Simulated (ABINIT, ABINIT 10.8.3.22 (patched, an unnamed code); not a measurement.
# Quasiparticle gap of BP (F-43m) in ABINIT

Wanted: ground state, empty states, screening and self-energy for BP (F-43m).

Method: PBE and many-body steps on it, plane waves, in ABINIT 10.8.3.22 (patched build).

## Step 1: Set-up

It takes space group F-43m (No. 216, cubic). The conventional cell has a = 4.538 Å, b = 4.538 Å, c = 4.538 Å, α = 90.00°, β = 90.00°, γ = 90.00°. Nearest to B lie 4 P at 1.97 Å. P has 4 B at 1.97 Å nearest. Farther neighbours are not listed.

The cell and positions come from the Crystallography Open Database and are kept as given unless a step says otherwise.

## Step 2: Ground state

This step: ABINIT 10.8.3.22 (patched build); DFT, PBE, plane waves, norm-conserving pseudopotentials.

The ground-state density comes first.

File run.abi:

```
acell 3*1.0 Angstrom
rprim 
  0.000000000000 2.269000000000 2.269000000000
  2.269000000000 0.000000000000 2.269000000000
  2.269000000000 2.269000000000 0.000000000000
ntypat 2
znucl 5 15
natom 2
typat 1 2
xred 
  0.000000000000 0.000000000000 0.000000000000
  0.250000000000 0.250000000000 0.250000000000
pp_dirpath "pseudos"
pseudos "B.upf, P.upf"
ecut 34
ngkpt 8 8 8
nshiftk 1
shiftk 0 0 0
kptopt 1
chksymbreak 0
nband 9
occopt 1
tolvrs 1e-10
nstep 60
prtwf 0
optforces 0
optstress 0
indata_prefix "in"
outdata_prefix "out"
tmpdata_prefix "tmp"
```

Run with:

```sh
> abinit run.abi > log
```

Numbers of over 12 decimals in the logs are rounded to 6 here.

What it wrote:

```text
.Version 10.8.3.22 of ABINIT. v10.8.2 released Aug 2026.

 Symmetries : space group F-4 3 m (#216); Bravais cF (face-center cubic)
================================================================================
 Values of the parameters that define the memory need of the present run
     intxc =       0    ionmov =       0      iscf =       7    lmnmax =       6
     lnmax =       6     mgfft =      32  mpssoang =       3    mqgrid =    3001
     natom =       2  nloc_mem =       1    nspden =       1   nspinor =       1
    nsppol =       1      nsym =      24    n1xccc =    2501    ntypat =       2
    occopt =       1   xclevel =       2
-    mband =           9        mffmem =           1         mkmem =          29
       mpw =        1506          nfft =       32768          nkpt =          29
================================================================================
  Rough estimation (10% accuracy) of disk space for files :
================================================================================

--------------------------------------------------------------------------------
------------- Echo of variables that govern the present computation ------------
--------------------------------------------------------------------------------
 -outvars: echo values of preprocessed input variables --------
            acell      1.8897261259E+00  1.8897261259E+00  1.8897261259E+00 Bohr

      chksymbreak           0
             ecut      3.40000000E+01 Hartree
-          fftalg         112

              ixc     -101130
              kpt      0.00000000E+00  0.00000000E+00  0.00000000E+00
                       1.25000000E-01  0.00000000E+00  0.00000000E+00
                       2.50000000E-01  0.00000000E+00  0.00000000E+00
                       3.75000000E-01  0.00000000E+00  0.00000000E+00
                       5.00000000E-01  0.00000000E+00  0.00000000E+00
                       1.25000000E-01  1.25000000E-01  0.00000000E+00
                       2.50000000E-01  1.25000000E-01  0.00000000E+00
                       3.75000000E-01  1.25000000E-01  0.00000000E+00
                       5.00000000E-01  1.25000000E-01  0.00000000E+00
   [... 18 further rows ...]
                      -3.75000000E-01  5.00000000E-01  1.25000000E-01
                      -2.50000000E-01  5.00000000E-01  2.50000000E-01
         kptrlatt        8    0    0      0    8    0      0    0    8
          kptrlen      4.85107901E+01
P           mkmem          29
            natom           2
            nband           9
            ngfft          32      32      32
             nkpt          29
            nstep          60
             nsym          24
           ntypat           2
              occ      2.000000  2.000000  2.000000  2.000000  0.000000  0.000000
[...]
optforces           0
        optstress           0
            prtwf           0
            rprim      0.0000000000E+00  2.2690000000E+00  2.2690000000E+00
[...]
spgroup         216

           tolvrs      1.00000000E-10

             xred      0.0000000000E+00  0.0000000000E+00  0.0000000000E+00
[...]
znucl        5.00000   15.00000

================================================================================

 chkinp: Checking input parameters for consistency.

================================================================================
== DATASET  1 ==================================================================
-   mpi_nproc: 1, omp_nthreads: -1 (-1 if OMP is not activated)

--- !DatasetInfo
iteration_state: {dtset: 1, }
dimensions: {natom: 2, nkpt: 29, mband: 9, nsppol: 1, nspinor: 1, nspden: 1, mpw: 1506, }
cutoff_energies: {ecut:  34.0, pawecutdg:  -1.0, }
electrons: {nelect:   8.00000000E+00, charge:   0.00000000E+00, occopt:   1.00000000E+00, tsmear:   1.00000000E-02, }

 Real(R)+Recip(G) space primitive vectors, cartesian coordinates (Bohr,Bohr^-1):
 R(1)=  0.0000000  4.2877886  4.2877886  G(1)= -0.1166102  0.1166102  0.1166102
 R(2)=  4.2877886  0.0000000  4.2877886  G(2)=  0.1166102 -0.1166102  0.1166102
 R(3)=  4.2877886  4.2877886  0.0000000  G(3)=  0.1166102  0.1166102 -0.1166102
 Unit cell volume ucvol=  1.5766311E+02 bohr^3
 Angles (23,13,12)=  6.00000000E+01  6.00000000E+01  6.00000000E+01 degrees

 getcut: wavevector=  0.0000  0.0000  0.0000  ngfft=  32  32  32
         ecut(hartree)=     34.000   => boxcut(ratio)=   2.01047

--- Pseudopotential description ------------------------------------------------
- B Generated using ONCVPSP code by D. R. Hamann
-  5.00000   3.00000  171031                  znucl, zion, pspdat
12 -101130 1 -1 1534                          pspcod,pspxc,lmax,lloc,mmax
     nproj     2     2     0
  pspatm : epsatm=    3.38844616
         --- l  ekb(1:nproj) -->
[...]
pspatm: atomic psp has been read  and splines computed

- P Generated using ONCVPSP code by D. R. Hamann
- 15.00000   5.00000  171031                  znucl, zion, pspdat
12 -101130 2 -1 1298                          pspcod,pspxc,lmax,lloc,mmax
     nproj     2     2     2
  pspatm : epsatm=    8.05910421
         --- l  ekb(1:nproj) -->
[...]
2   -3.154982   -0.827415
 pspatm: atomic psp has been read  and splines computed

   9.15804030E+01                                ecore*ucvol(ha*bohr**3)
--------------------------------------------------------------------------------

_setup2: Arith. and geom. avg. npw (full set) are    1493.475    1493.449

================================================================================

--- !BeginCycle
iteration_state: {dtset: 1, }
solver: {iscf: 7, nstep: 60, nline: 4, wfoptalg: 0, }
tolerances: {tolvrs: 1.00E-10, }

     iter   Etot(hartree)      deltaE(h)  residm     vres2
 ETOT  1  -9.869870    -9.870E+00 5.216E-02 9.030E+01
 ETOT  2  -9.892252    -2.238E-02 4.815E-03 1.817E+01
 ETOT  3  -9.896686    -4.435E-03 5.351E-03 1.261E-01
 ETOT  4  -9.896710    -2.323E-05 7.433E-03 2.373E-03
 ETOT  5  -9.896710    -1.775E-07 5.378E-03 4.971E-05
 ETOT  6  -9.896710    -3.537E-09 2.331E-03 6.175E-07
 ETOT  7  -9.896710    -5.025E-11 7.999E-04 1.692E-08
 ETOT  8  -9.896710    -8.864E-13 1.683E-04 3.445E-10
 ETOT  9  -9.896710     2.025E-13 6.151E-05 1.548E-12

 At SCF step    9       vres2   =  1.55E-12 < tolvrs=  1.00E-10 =>converged.

--- !ResultsGS
iteration_state: {dtset: 1, }
comment   : Summary of ground state results
lattice_vectors:
- [  0.0000000,   4.2877886,   4.2877886, ]
- [  4.2877886,   0.0000000,   4.2877886, ]
- [  4.2877886,   4.2877886,   0.0000000, ]
lattice_lengths: [   6.06385,    6.06385,    6.06385, ]
lattice_angles: [ 60.000,  60.000,  60.000, ] # degrees, (23, 13, 12)
lattice_volume:   1.5766311E+02
convergence: {deltae:  2.025E-13, res2:  1.548E-12, residm:  6.151E-05, diffor:  0.000E+00, }
etotal    :  -9.89670974E+00
entropy   :   0.00000000E+00
fermie    :   2.67006735E-01
cartesian_stress_tensor: null
pressure_GPa: null
xred      :
- [  0.0000E+00,   0.0000E+00,   0.0000E+00,  B]
- [  2.5000E-01,   2.5000E-01,   2.5000E-01,  P]
cartesian_forces: null
force_length_stats: {min: null, max: null, mean: null, }

 Integrated electronic density in atomic spheres:
 ------------------------------------------------
 Atom  Sphere_radius  Integrated_density
    1        2.00000          2.70990900
    2        2.00000          2.92263652
================================================================================

 ----iterations are completed or convergence reached----

 Mean square residual over all n,k,spin=   47.057E-08; max=  61.505E-06
 reduced coordinates (array xred) for    2 atoms
       0.000000000000      0.000000000000      0.000000000000
       0.250000000000      0.250000000000      0.250000000000
 rms dE/dt=  0.0000E+00; max dE/dt=  0.0000E+00; dE/dt below (all hartree)
    1       0.000000000000      0.000000000000      0.000000000000
    2       0.000000000000      0.000000000000      0.000000000000

 cartesian coordinates (angstrom) at end:
    1      0.000000     0.000000     0.000000
    2      1.134500     1.134500     1.134500
 length scales=  1.889726125908  1.889726125908  1.889726125908 bohr
              =  1.000000000000  1.000000000000  1.000000000000 angstroms
 prteigrs : about to open file out_EIG
 Fermi (or HOMO) energy (hartree) =   0.26701   Average Vxc (hartree)=  -0.39956
 Eigenvalues (hartree) for nkpt=  29  k points:
 kpt#   1, nband=  9, wtk=  0.00195, kpt=  0.0000  0.0000  0.0000 (reduced coord)
  -0.30111    0.26701    0.26701    0.26701    0.39220    0.39220    0.39220    0.53740
   0.69048
 prteigrs : prtvol=0 or 1, do not print more k-points.

--- !EnergyTerms
iteration_state     : {dtset: 1, }
comment             : Components of total free energy in Hartree
kinetic             :  4.64395738634319E+00
hartree             :  6.30836753486010E-01
xc                  : -3.32226206940713E+00
Ewald energy        : -1.04916197636976E+01
psp_core            :  5.80861330051174E-01
local_psp           : -2.96903600272400E+00
non_local_psp       :  1.03055262904094E+00
total_energy        : -9.89670973690742E+00
total_energy_eV     : -2.69303191215349E+02
band_energy         :  2.27567509801305E-01

== END DATASET(S) ==============================================================
================================================================================

 -outvars: echo values of variables after computation  --------
           etotal     -9.8967097369E+00
            nband           9
             nkpt          29
          spgroup         216
 [... the other variables as echoed above ...]

 Calculation completed.
```

Wall time 8.4 s (1 MPI rank of Arm Neoverse V2, shared host); peak memory 0.06 GiB.

This step gave:

```yaml
total_energy: -269.3032 eV
gap: 1.280 eV
k_of_the_valence_top: 0, 0, 0
k_of_the_conduction_bottom: 0.375, 0.375, 0
least_direct_gap: 3.407 eV
```

The gap is indirect, with the least direct gap 2.13 eV higher.

(Continued in part 2 of 3.)

[Paths, hosts, dates, memory and timing lines, banners, echoed tables and standing remarks are left out of the program output.]

[Logs are printed without paths, hosts, clocks, repeated set-up lines and the standing remarks that a program may print on its own settings, such as how far it seeks lower states.]

[Runs of the session that timed out or met a known fault of the program may be left out.]

[Hosts, paths, dates, database ids (printed as entryN), source tags and the programs' standing remarks are cut or masked in the printed files.]

[G0W0 gaps are taken among the corrected bands and points alone; a level outside them can change the order at an edge.]

[Where the unnamed code stands beside ABINIT at settings called matched, ABINIT's density can come from a denser mesh and the files from another edition; pairs whose starting gaps differed by over 0.03 eV were left out, so agreement reads better than it is.]
